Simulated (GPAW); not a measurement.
# Local fields in the sheet polarisability of MoS2

What do local fields do to the response of MoS2?

Main program and level: GPAW 26.7.0; PBE and many-body steps on it, plane waves.

The database entry behind the starting cell differs from later determinations by our own check (about 0.3 % long), so it need not match the best structure at ambient conditions.

## (1) Starting point

The cell holds 3 atoms: 1 Mo and 2 S. Cell: a = 3.169 Å, b = 3.169 Å, c = 14.100 Å, α = 90.0°, β = 90.0°, γ = 120.0°. It derives from MoS2. Vacuum lies along c.

Coordinates:

```xyz
3
Lattice="3.1690 0.0000 0.0000 -1.5845 2.7444 0.0000 0.0000 0.0000 14.1000" Properties=species:S:1:pos:R:3
Mo    1.5845    0.9148    7.0500
S     0.0000    1.8296    5.4849
S     0.0000    1.8296    8.6151
```

## (2) Empty states on the mesh, 18×18×1 mesh, 79 bands

This step: GPAW 26.7.0; DFT, PBE, plane waves, PAW.

The sums over transitions need many empty states on a uniform mesh; this step solves for them.

run.py

```python
import json
import numpy as np
from gpaw.mpi import world
from gpaw import GPAW

calc = GPAW('gs.gpw').fixed_density(kpts={'size': (18, 18, 1), 'gamma': True},
    nbands=92,
    convergence={'bands': 79},
    update_fermi_level=True,
    txt='nscf.txt')
calc.write('full.gpw', mode='all')
res = {}
kpts = calc.get_ibz_k_points()
res['kpts'] = kpts
res['eigenvalues'] = [calc.get_eigenvalues(kpt=k) for k in range(len(kpts))]
res['n_electrons'] = calc.get_number_of_electrons()

if world.rank == 0:
    with open('result.json', 'w') as f:
        json.dump(res, f, default=lambda x: x.tolist())
```

Run with:

```console
$ mpirun -n 4 gpaw python run.py
```

Numbers of over 12 decimals in the logs are rounded to 6 here.

What it wrote:

```text
Diagonalizing LCAO Hamiltonian
Converting LCAO to pw mode
convergence criteria:
- Maximum integral of absolute [eigenst]ate change: 4e-08 eV^2 / valence electron
maximum number of iterations: 100

SCF iterations
|iter     |     time |      energy | eigst |  dens |
|iter:   1|  |             | +3.80 |       |
|iter:   2|  |             | +2.57 |       |
|iter:   3|  |             | +1.47 |       |
[...]
|iter:  11|  |             | -6.72 |       |
|iter:  12|  |             | -7.29 |       |
|iter:  13|  |             | -7.82c|       |
SCF steps: 13
  __  _  _
 | _ |_)|_||  |
 |__||  | ||/\| - 26.7.0

Input parameters:
  mode=PW(ecut=450.000000),
  convergence={'bands': 79},
  gpts=array([16, 16, 70]),
  kpts=MonkhorstPack(size=(18, 18, 1), gamma=True),
  maxiter=100,
  nbands=92,
  occupations=Occupations(name='fermi-dirac', width=0.001, fixmagmom=False),
  parallel={},
  xc=XC(name='PBE')
# Writing to full.gpw (mode='all')
  [... matrices ...]

timing:  # [seconds]
  Total: 0.132  # ━━━━━━━━━━━━━━━━━━━━━━━━━━━━━━━━━━━━━━━━━━━━━━━━━━━━━━━━━━━
```

The job ended after 77 s (4 MPI ranks of Arm Neoverse N1, shared host; peak memory 0.91 GiB).

Numbers from this step:

```
gap                                                           : 1.709 eV
k of the valence top                                          : 0.3333, 0.3333, 0
k of the conduction bottom                                    : 0.3333, 0.3333, 0
least direct gap                                              : 1.709 eV
k points computed                                             : 37
lowest point of the top converged band, above the valence top : 34.44 eV
```

On this mesh the gap is 1.709 eV.

## (3) RPA response

The response function is computed on a frequency grid, with local fields up to the given cutoff.

This step: linear response, RPA, on PBE, plane waves, PAW.

run.py

```python
import json
import numpy as np
from gpaw.mpi import world
from gpaw.response.df import DielectricFunction

df = DielectricFunction('full.gpw',
    ecut=50,
    nbands=79,
    eta=0.2,
    frequencies={'type': 'nonlinear', 'domega0': 0.05, 'omega2': 10.0},
    intraband=False,
    truncation='2D',
    txt='df.txt')
res = {'optical': {}, 'eels': []}
for d in 'x':
    y0, y = df.get_polarizability(direction=d, xc='RPA', filename=None)
    res['optical'][d] = [y0.real, y0.imag, y.real, y.imag]
res['w'] = df.get_frequencies()
for q_c in [[0.0555555556, 0, 0], [0.2222222222, 0, 0], [0.5, 0, 0], [0.7777777778, 0, 0], [1.2222222222, 0, 0]]:
    res['eels'].append(df.get_eels_spectrum(q_c=q_c, xc='RPA', filename=None))

if world.rank == 0:
    with open('result.json', 'w') as f:
        json.dump(res, f, default=lambda x: x.tolist())
```

Run with:

```console
$ mpirun -n 4 gpaw python run.py
```

What it wrote:

```text
Using integrator: PointIntegrator
NonLinearFrequencyDescriptor(from 0.000 to 100.075 eV, 390 points)
Nonperiodic BCs:  [False False  True]
Using integrator: PointIntegrator
NonLinearFrequencyDescriptor(from 0.000 to 100.075 eV, 390 points)
Nonperiodic BCs:  [False False  True]

Calculating chi0 body with:
    Ground state adapter containing:
    Number of spins: 1
    Number of kpoints: 324
    Number of irreducible kpoints: 37
    Number of completely occupied states: 13
    Number of partially occupied states: 13
    Occupied states memory: 3.5546875 M / cpu

    Linear response parametrization:
    q_c: [0.0, 0.0, 0.0]
    Number of frequency points: 390
    Planewave cutoff: 50.0
    Number of bands: 79
    Number of planewaves: 95
    Broadening (eta): 0.2
    comm.size: 4
    kncomm.size: 4
    blockcomm.size: 1

    Memory estimate of potentially large arrays:
        chi0_wGG: 53.707123 M / cpu
Integrating chi0 body.

Symmetries of q_c:
    Direct symmetries (Uq -> q): 12
    Indirect symmetries (TUq -> q): 12
In total 24 allowed symmetries.

  [... matrices ...]
37 groups of equivalent kpoints. 88.580247% reduction.

Integral kind: spectral function

Calculating chi0 optical extensions with:
    Ground state adapter containing:
    Number of spins: 1
    Number of kpoints: 324
    Number of irreducible kpoints: 37
    Number of completely occupied states: 13
    Number of partially occupied states: 13
    Occupied states memory: 3.5546875 M / cpu

    Linear response parametrization:
    Number of frequency points: 390
    Planewave cutoff: 50.0
    Number of bands: 79
    Number of planewaves: 95
    Broadening (eta): 0.2
Integrating chi0 head and wings.

Symmetries of q_c:
    Direct symmetries (Uq -> q): 12
    Indirect symmetries (TUq -> q): 12
In total 24 allowed symmetries.

  [... matrices ...]
37 groups of equivalent kpoints. 88.580247% reduction.

Integral kind: spectral function wings

Calculating chi0 body with:
    Ground state adapter containing:
    Number of spins: 1
    Number of kpoints: 324
    Number of irreducible kpoints: 37
    Number of completely occupied states: 13
    Number of partially occupied states: 13
    Occupied states memory: 3.5546875 M / cpu

    Linear response parametrization:
    q_c: [0.0555555556, 0.0, 0.0]
    Number of frequency points: 390
    Planewave cutoff: 50.0
    Number of bands: 79
    Number of planewaves: 95
    Broadening (eta): 0.2
    comm.size: 4
    kncomm.size: 4
    blockcomm.size: 1

    Memory estimate of potentially large arrays:
        chi0_wGG: 53.707123 M / cpu
Integrating chi0 body.

Symmetries of q_c:
    Direct symmetries (Uq -> q): 4
    Indirect symmetries (TUq -> q): 0
In total 4 allowed symmetries.

  [... matrices ...]
171 groups of equivalent kpoints. 47.222222% reduction.

Integral kind: spectral function

[... 4 further calls ...]
```

Wall time 93 s (4 MPI ranks); peak memory 1.6 GiB; 6.2 min of CPU time.

This step gave:

| Property | Result |
| --- | --- |
| static polarisability of the sheet (Å) | 6.107 |
| the same without local fields | 6.503 |

The static value is 6.11.

The Im polarisability of the sheet has structure finer than the step of the table below, so its rows give means over 2 eV, whole bins alone (the curve runs from 0 to 39.8 eV). Peaks (eV: height): xx, no local fields 2.8: 11.4, 10.8: 2.72; xx, local fields 3.0: 11.0.

RPA, broadening 0.2 eV. The Im polarisability of the sheet by photon energy; means over each step:

```csv
photon energy (eV),"xx, no local fields (Å)","xx, local fields (Å)"
2,4.39,3.87
4,6.71,6.83
6,3.73,3.46
8,1.49,1.46
10,2.08,1.68
12,1.80,1.48
14,1.10,0.908
16,0.616,0.551
18,0.308,0.479
20,0.154,0.311
22,0.105,0.227
24,0.0731,0.157
26,0.0546,0.0898
28,0.0446,0.0647
30,0.0383,0.0441
32,0.0348,0.0359
34,0.0417,0.0294
36,0.117,0.0315
38,0.480,0.0612
```

## (4) RPA response, local-field cutoff (18×18×1 mesh, 79 bands, screening to 5 eV, broadening 0.2 eV)

run.py: that of step 3 with these lines changed.

```diff
@@ -6,3 +6,3 @@
 df = DielectricFunction('full.gpw',
-    ecut=50,
+    ecut=5,
     nbands=79,
@@ -18,3 +18,3 @@
 res['w'] = df.get_frequencies()
-for q_c in [[0.0555555556, 0, 0], [0.2222222222, 0, 0], [0.5, 0, 0], [0.7777777778, 0, 0], [1.2222222222, 0, 0]]:
+for q_c in [[0.5, 0, 0]]:
     res['eels'].append(df.get_eels_spectrum(q_c=q_c, xc='RPA', filename=None))
```

Run with:

```console
$ mpirun -n 4 gpaw python run.py
```

What it wrote:

```text
Using integrator: PointIntegrator
NonLinearFrequencyDescriptor(from 0.000 to 100.075 eV, 390 points)
Nonperiodic BCs:  [False False  True]
Using integrator: PointIntegrator
NonLinearFrequencyDescriptor(from 0.000 to 100.075 eV, 390 points)
Nonperiodic BCs:  [False False  True]

Calculating chi0 body with:
    Ground state adapter containing:
    Number of spins: 1
    Number of kpoints: 324
    Number of irreducible kpoints: 37
    Number of completely occupied states: 13
    Number of partially occupied states: 13
    Occupied states memory: 3.5546875 M / cpu

    Linear response parametrization:
    q_c: [0.0, 0.0, 0.0]
    Number of frequency points: 390
    Planewave cutoff: 5.0
    Number of bands: 79
    Number of planewaves: 5
    Broadening (eta): 0.2
    comm.size: 4
    kncomm.size: 4
    blockcomm.size: 1

    Memory estimate of potentially large arrays:
        chi0_wGG: 0.148773 M / cpu
Integrating chi0 body.

Symmetries of q_c:
    Direct symmetries (Uq -> q): 12
    Indirect symmetries (TUq -> q): 12
In total 24 allowed symmetries.

  [... matrices ...]
37 groups of equivalent kpoints. 88.580247% reduction.

Integral kind: spectral function

Calculating chi0 optical extensions with:
    Ground state adapter containing:
    Number of spins: 1
    Number of kpoints: 324
    Number of irreducible kpoints: 37
    Number of completely occupied states: 13
    Number of partially occupied states: 13
    Occupied states memory: 3.5546875 M / cpu

    Linear response parametrization:
    Number of frequency points: 390
    Planewave cutoff: 5.0
    Number of bands: 79
    Number of planewaves: 5
    Broadening (eta): 0.2
Integrating chi0 head and wings.

Symmetries of q_c:
    Direct symmetries (Uq -> q): 12
    Indirect symmetries (TUq -> q): 12
In total 24 allowed symmetries.

  [... matrices ...]
37 groups of equivalent kpoints. 88.580247% reduction.

Integral kind: spectral function wings

Calculating chi0 body with:
    Ground state adapter containing:
    Number of spins: 1
    Number of kpoints: 324
    Number of irreducible kpoints: 37
    Number of completely occupied states: 13
    Number of partially occupied states: 13
    Occupied states memory: 3.5546875 M / cpu

    Linear response parametrization:
    q_c: [0.5, 0.0, 0.0]
    Number of frequency points: 390
    Planewave cutoff: 5.0
    Number of bands: 79
    Number of planewaves: 2
    Broadening (eta): 0.2
    comm.size: 4
    kncomm.size: 4
    blockcomm.size: 1

    Memory estimate of potentially large arrays:
        chi0_wGG: 0.023804 M / cpu
Integrating chi0 body.

Symmetries of q_c:
    Direct symmetries (Uq -> q): 4
    Indirect symmetries (TUq -> q): 4
In total 8 allowed symmetries.

  [... matrices ...]
91 groups of equivalent kpoints. 71.913580% reduction.

Integral kind: spectral function
```

Elapsed: 21 s, on 4 MPI ranks; peak memory 1.1 GiB; 83 s of CPU time.

Numbers from this step:

```
static polarisability of the sheet (Å) : 6.503
the same without local fields          : 6.503
```

The static value is 6.50.

RPA, broadening 0.2 eV. Im polarisability of the sheet against photon energy; read off at these points:

```csv
photon energy (eV),"xx, no local fields (Å)","xx, local fields (Å)"
0.0,0,0
1.0,0.341,0.341
2.0,3.27,3.27
2.8,11.4,11.4
3.0,9.99,9.99
4.0,6.75,6.75
5.0,5.13,5.13
6.0,4.00,4.00
7.0,2.24,2.24
8.0,1.30,1.30
9.0,1.50,1.50
10.0,2.05,2.05
10.8,2.72,2.72
11.0,2.50,2.50
12.0,1.82,1.82
13.0,1.23,1.23
14.0,1.14,1.14
15.0,0.867,0.867
16.0,0.579,0.579
17.0,0.396,0.396
18.0,0.331,0.331
19.0,0.190,0.190
20.0,0.154,0.154
21.0,0.126,0.126
22.0,0.103,0.103
23.0,0.0913,0.0913
24.0,0.0722,0.0722
25.0,0.0612,0.0612
26.0,0.0543,0.0543
27.0,0.0503,0.0503
28.0,0.0423,0.0423
29.0,0.0426,0.0426
30.0,0.0389,0.0389
31.0,0.0346,0.0346
32.0,0.0331,0.0331
33.0,0.0392,0.0392
34.0,0.0413,0.0413
35.0,0.0437,0.0437
36.0,0.0652,0.0652
37.0,0.442,0.442
38.0,0.549,0.549
39.0,0.208,0.208
```

## (5) RPA response, fewer bands (18×18×1 mesh, 18 bands, screening to 50 eV, broadening 0.2 eV)

run.py: that of step 4 with these lines changed.

```diff
@@ -6,4 +6,4 @@
 df = DielectricFunction('full.gpw',
-    ecut=5,
-    nbands=79,
+    ecut=50,
+    nbands=18,
     eta=0.2,
@@ -18,3 +18,3 @@
 res['w'] = df.get_frequencies()
-for q_c in [[0.5, 0, 0]]:
+for q_c in []:
     res['eels'].append(df.get_eels_spectrum(q_c=q_c, xc='RPA', filename=None))
```

Run with:

```console
$ mpirun -n 4 gpaw python run.py
```

What it wrote:

```text
Using integrator: PointIntegrator
NonLinearFrequencyDescriptor(from 0.000 to 69.230 eV, 359 points)
Nonperiodic BCs:  [False False  True]
Using integrator: PointIntegrator
NonLinearFrequencyDescriptor(from 0.000 to 69.230 eV, 359 points)
Nonperiodic BCs:  [False False  True]

Calculating chi0 body with:
    Ground state adapter containing:
    Number of spins: 1
    Number of kpoints: 324
    Number of irreducible kpoints: 37
    Number of completely occupied states: 13
    Number of partially occupied states: 13
    Occupied states memory: 3.5546875 M / cpu

    Linear response parametrization:
    q_c: [0.0, 0.0, 0.0]
    Number of frequency points: 359
    Planewave cutoff: 50.0
    Number of bands: 18
    Number of planewaves: 95
    Broadening (eta): 0.2
    comm.size: 4
    kncomm.size: 4
    blockcomm.size: 1

    Memory estimate of potentially large arrays:
        chi0_wGG: 49.438095 M / cpu
Integrating chi0 body.

Symmetries of q_c:
    Direct symmetries (Uq -> q): 12
    Indirect symmetries (TUq -> q): 12
In total 24 allowed symmetries.

  [... matrices ...]
37 groups of equivalent kpoints. 88.580247% reduction.

Integral kind: spectral function

Calculating chi0 optical extensions with:
    Ground state adapter containing:
    Number of spins: 1
    Number of kpoints: 324
    Number of irreducible kpoints: 37
    Number of completely occupied states: 13
    Number of partially occupied states: 13
    Occupied states memory: 3.5546875 M / cpu

    Linear response parametrization:
    Number of frequency points: 359
    Planewave cutoff: 50.0
    Number of bands: 18
    Number of planewaves: 95
    Broadening (eta): 0.2
Integrating chi0 head and wings.

Symmetries of q_c:
    Direct symmetries (Uq -> q): 12
    Indirect symmetries (TUq -> q): 12
In total 24 allowed symmetries.

  [... matrices ...]
37 groups of equivalent kpoints. 88.580247% reduction.

Integral kind: spectral function wings
```

It took 8 s on 4 MPI ranks; peak memory 1.3 GiB; 32 s of CPU time.

Numbers from this step:

| Quantity | Value |
| --- | --- |
| static polarisability of the sheet (Å) | 5.553 |
| the same without local fields | 5.864 |

## (6) RPA response, scissors (18×18×1 mesh, 79 bands, screening to 50 eV, broadening 0.2 eV)

run.py: that of step 5 with these lines changed.

```diff
@@ -7,3 +7,3 @@
     ecut=50,
-    nbands=18,
+    nbands=79,
     eta=0.2,
@@ -12,2 +12,3 @@
     truncation='2D',
+    eshift=1.5,
     txt='df.txt')
```

Run with:

```console
$ mpirun -n 4 gpaw python run.py
```

What it wrote:

```text
Using integrator: PointIntegrator
NonLinearFrequencyDescriptor(from 0.000 to 100.075 eV, 390 points)
Nonperiodic BCs:  [False False  True]
Using integrator: PointIntegrator
NonLinearFrequencyDescriptor(from 0.000 to 100.075 eV, 390 points)
Nonperiodic BCs:  [False False  True]

Calculating chi0 body with:
    Ground state adapter containing:
    Number of spins: 1
    Number of kpoints: 324
    Number of irreducible kpoints: 37
    Number of completely occupied states: 13
    Number of partially occupied states: 13
    Occupied states memory: 3.5546875 M / cpu

[...]
Number of spins: 1
    Number of kpoints: 324
    Number of irreducible kpoints: 37
    Number of completely occupied states: 13
    Number of partially occupied states: 13
    Occupied states memory: 3.5546875 M / cpu

    Linear response parametrization:
    Number of frequency points: 390
    Planewave cutoff: 50.0
    Number of bands: 79
    Number of planewaves: 95
    Broadening (eta): 0.2
Integrating chi0 head and wings.

Symmetries of q_c:
    Direct symmetries (Uq -> q): 12
    Indirect symmetries (TUq -> q): 12
In total 24 allowed symmetries.

  [... matrices ...]
37 groups of equivalent kpoints. 88.580247% reduction.

Integral kind: spectral function wings
```

The job ended after 15 s (4 MPI ranks; peak memory 1.5 GiB).

Numbers from this step:

* static polarisability of the sheet (Å): 4.415
* the same without local fields: 4.656

The static value is 4.41.

RPA, broadening 0.2 eV. The Im polarisability of the sheet by photon energy; read off at these points:

```csv
photon energy (eV),"xx, no local fields (Å)","xx, local fields (Å)"
0.0,0,0
1.0,0.0768,0.0714
2.0,0.223,0.204
3.0,1.09,0.941
4.0,7.26,5.86
4.4,11.1,11.3
5.0,7.38,7.72
6.0,6.32,6.10
7.0,4.16,3.69
8.0,3.02,3.03
9.0,1.87,1.82
10.0,1.08,1.07
11.0,1.57,1.37
12.0,2.58,1.89
12.2,2.69,2.02
13.0,2.13,1.71
14.0,1.47,1.23
15.0,1.28,1.04
16.0,0.939,0.826
17.0,0.738,0.645
18.0,0.512,0.430
19.0,0.371,0.477
20.0,0.247,0.508
21.0,0.180,0.359
22.0,0.130,0.280
23.0,0.118,0.253
24.0,0.0934,0.208
25.0,0.0770,0.187
26.0,0.0683,0.134
27.0,0.0579,0.0997
28.0,0.0519,0.0849
29.0,0.0444,0.0713
30.0,0.0463,0.0643
31.0,0.0394,0.0475
32.0,0.0372,0.0439
33.0,0.0348,0.0405
34.0,0.0354,0.0350
35.0,0.0418,0.0316
36.0,0.0426,0.0296
37.0,0.0493,0.0284
38.0,0.145,0.0347
39.0,0.685,0.0519
```

## (7) RPA response, unknown integration mode (18×18×1 mesh, 79 bands, screening to 30 eV, broadening 0.2 eV)

run.py: that of step 6 with these lines changed.

```diff
@@ -6,3 +6,3 @@
 df = DielectricFunction('full.gpw',
-    ecut=50,
+    ecut=30,
     nbands=79,
@@ -12,3 +12,3 @@
     truncation='2D',
-    eshift=1.5,
+    integrationmode='gaussian',
     txt='df.txt')
```

Run with:

```console
$ mpirun -n 4 gpaw python run.py
```

What it wrote:

```text

--- the script ended with ---
ValueError: Integration mode "gaussian" not implemented.
```

Wall time 13 s (4 MPI ranks); peak memory 0.61 GiB.

The run stopped with an error after 13 s.

The program's words: ValueError: Integration mode "gaussian" not implemented.

The fault put into this input: unknown integration mode.

## (8) The runs together

Times are wall times on 4 MPI ranks of Arm Neoverse N1, shared host, good to a factor of about two.

The polarisability of a sheet is α = (ε − 1) L / 4π, with L the height of the cell, and does not depend on L.

```csv
run,static polarisability (Å),without local fields,time
RPA response,6.11,6.50,93 s
"RPA response, local-field cutoff (18×18×1 mesh, 79 bands, screening to 5 eV, broadening 0.2 eV)",6.50,6.50,21 s
"RPA response, fewer bands (18×18×1 mesh, 18 bands, screening to 50 eV, broadening 0.2 eV)",5.55,5.86,8 s
"RPA response, scissors (18×18×1 mesh, 79 bands, screening to 50 eV, broadening 0.2 eV)",4.41,4.66,15 s
```

## (9) What came out

```json
{"RPA response": "static polarisability (Å) 6.11", "RPA response, local-field cutoff (18×18×1 mesh, 79 bands, screening to 5 eV, broadening 0.2 eV)": "static polarisability (Å) 6.50", "RPA response, fewer bands (18×18×1 mesh, 18 bands, screening to 50 eV, broadening 0.2 eV)": "static polarisability (Å) 5.55", "RPA response, scissors (18×18×1 mesh, 79 bands, screening to 50 eV, broadening 0.2 eV)": "static polarisability (Å) 4.41"}
```

In words: In the optical limit the electronic static polarisability (Å) is 6.11, against 6.50 without local fields. RPA response, local-field cutoff (18×18×1 mesh, 79 bands, screening to 5 eV, broadening 0.2 eV): static polarisability (Å) = 6.50. RPA response, fewer bands (18×18×1 mesh, 18 bands, screening to 50 eV, broadening 0.2 eV): static polarisability (Å) = 5.55. RPA response, scissors (18×18×1 mesh, 79 bands, screening to 50 eV, broadening 0.2 eV): static polarisability (Å) = 4.41. ε(0) converges slowly with a Γ-centred mesh, and this one is not shown settled. Unless a shift is named, the levels are those of the density functional, and only a kernel with a long-range part can bind an exciton.

[Paths, hosts, dates, memory and timing lines, banners, echoed tables and standing remarks are left out of the program output.]

[Logs are printed without paths, hosts, clocks, repeated set-up lines and the standing remarks that a program may print on its own settings, such as how far it seeks lower states.]

[Runs of the session that timed out or met a known fault of the program may be left out.]

[Hosts, paths, dates, database ids (printed as entryN), source tags and the programs' standing remarks are cut or masked in the printed files.]
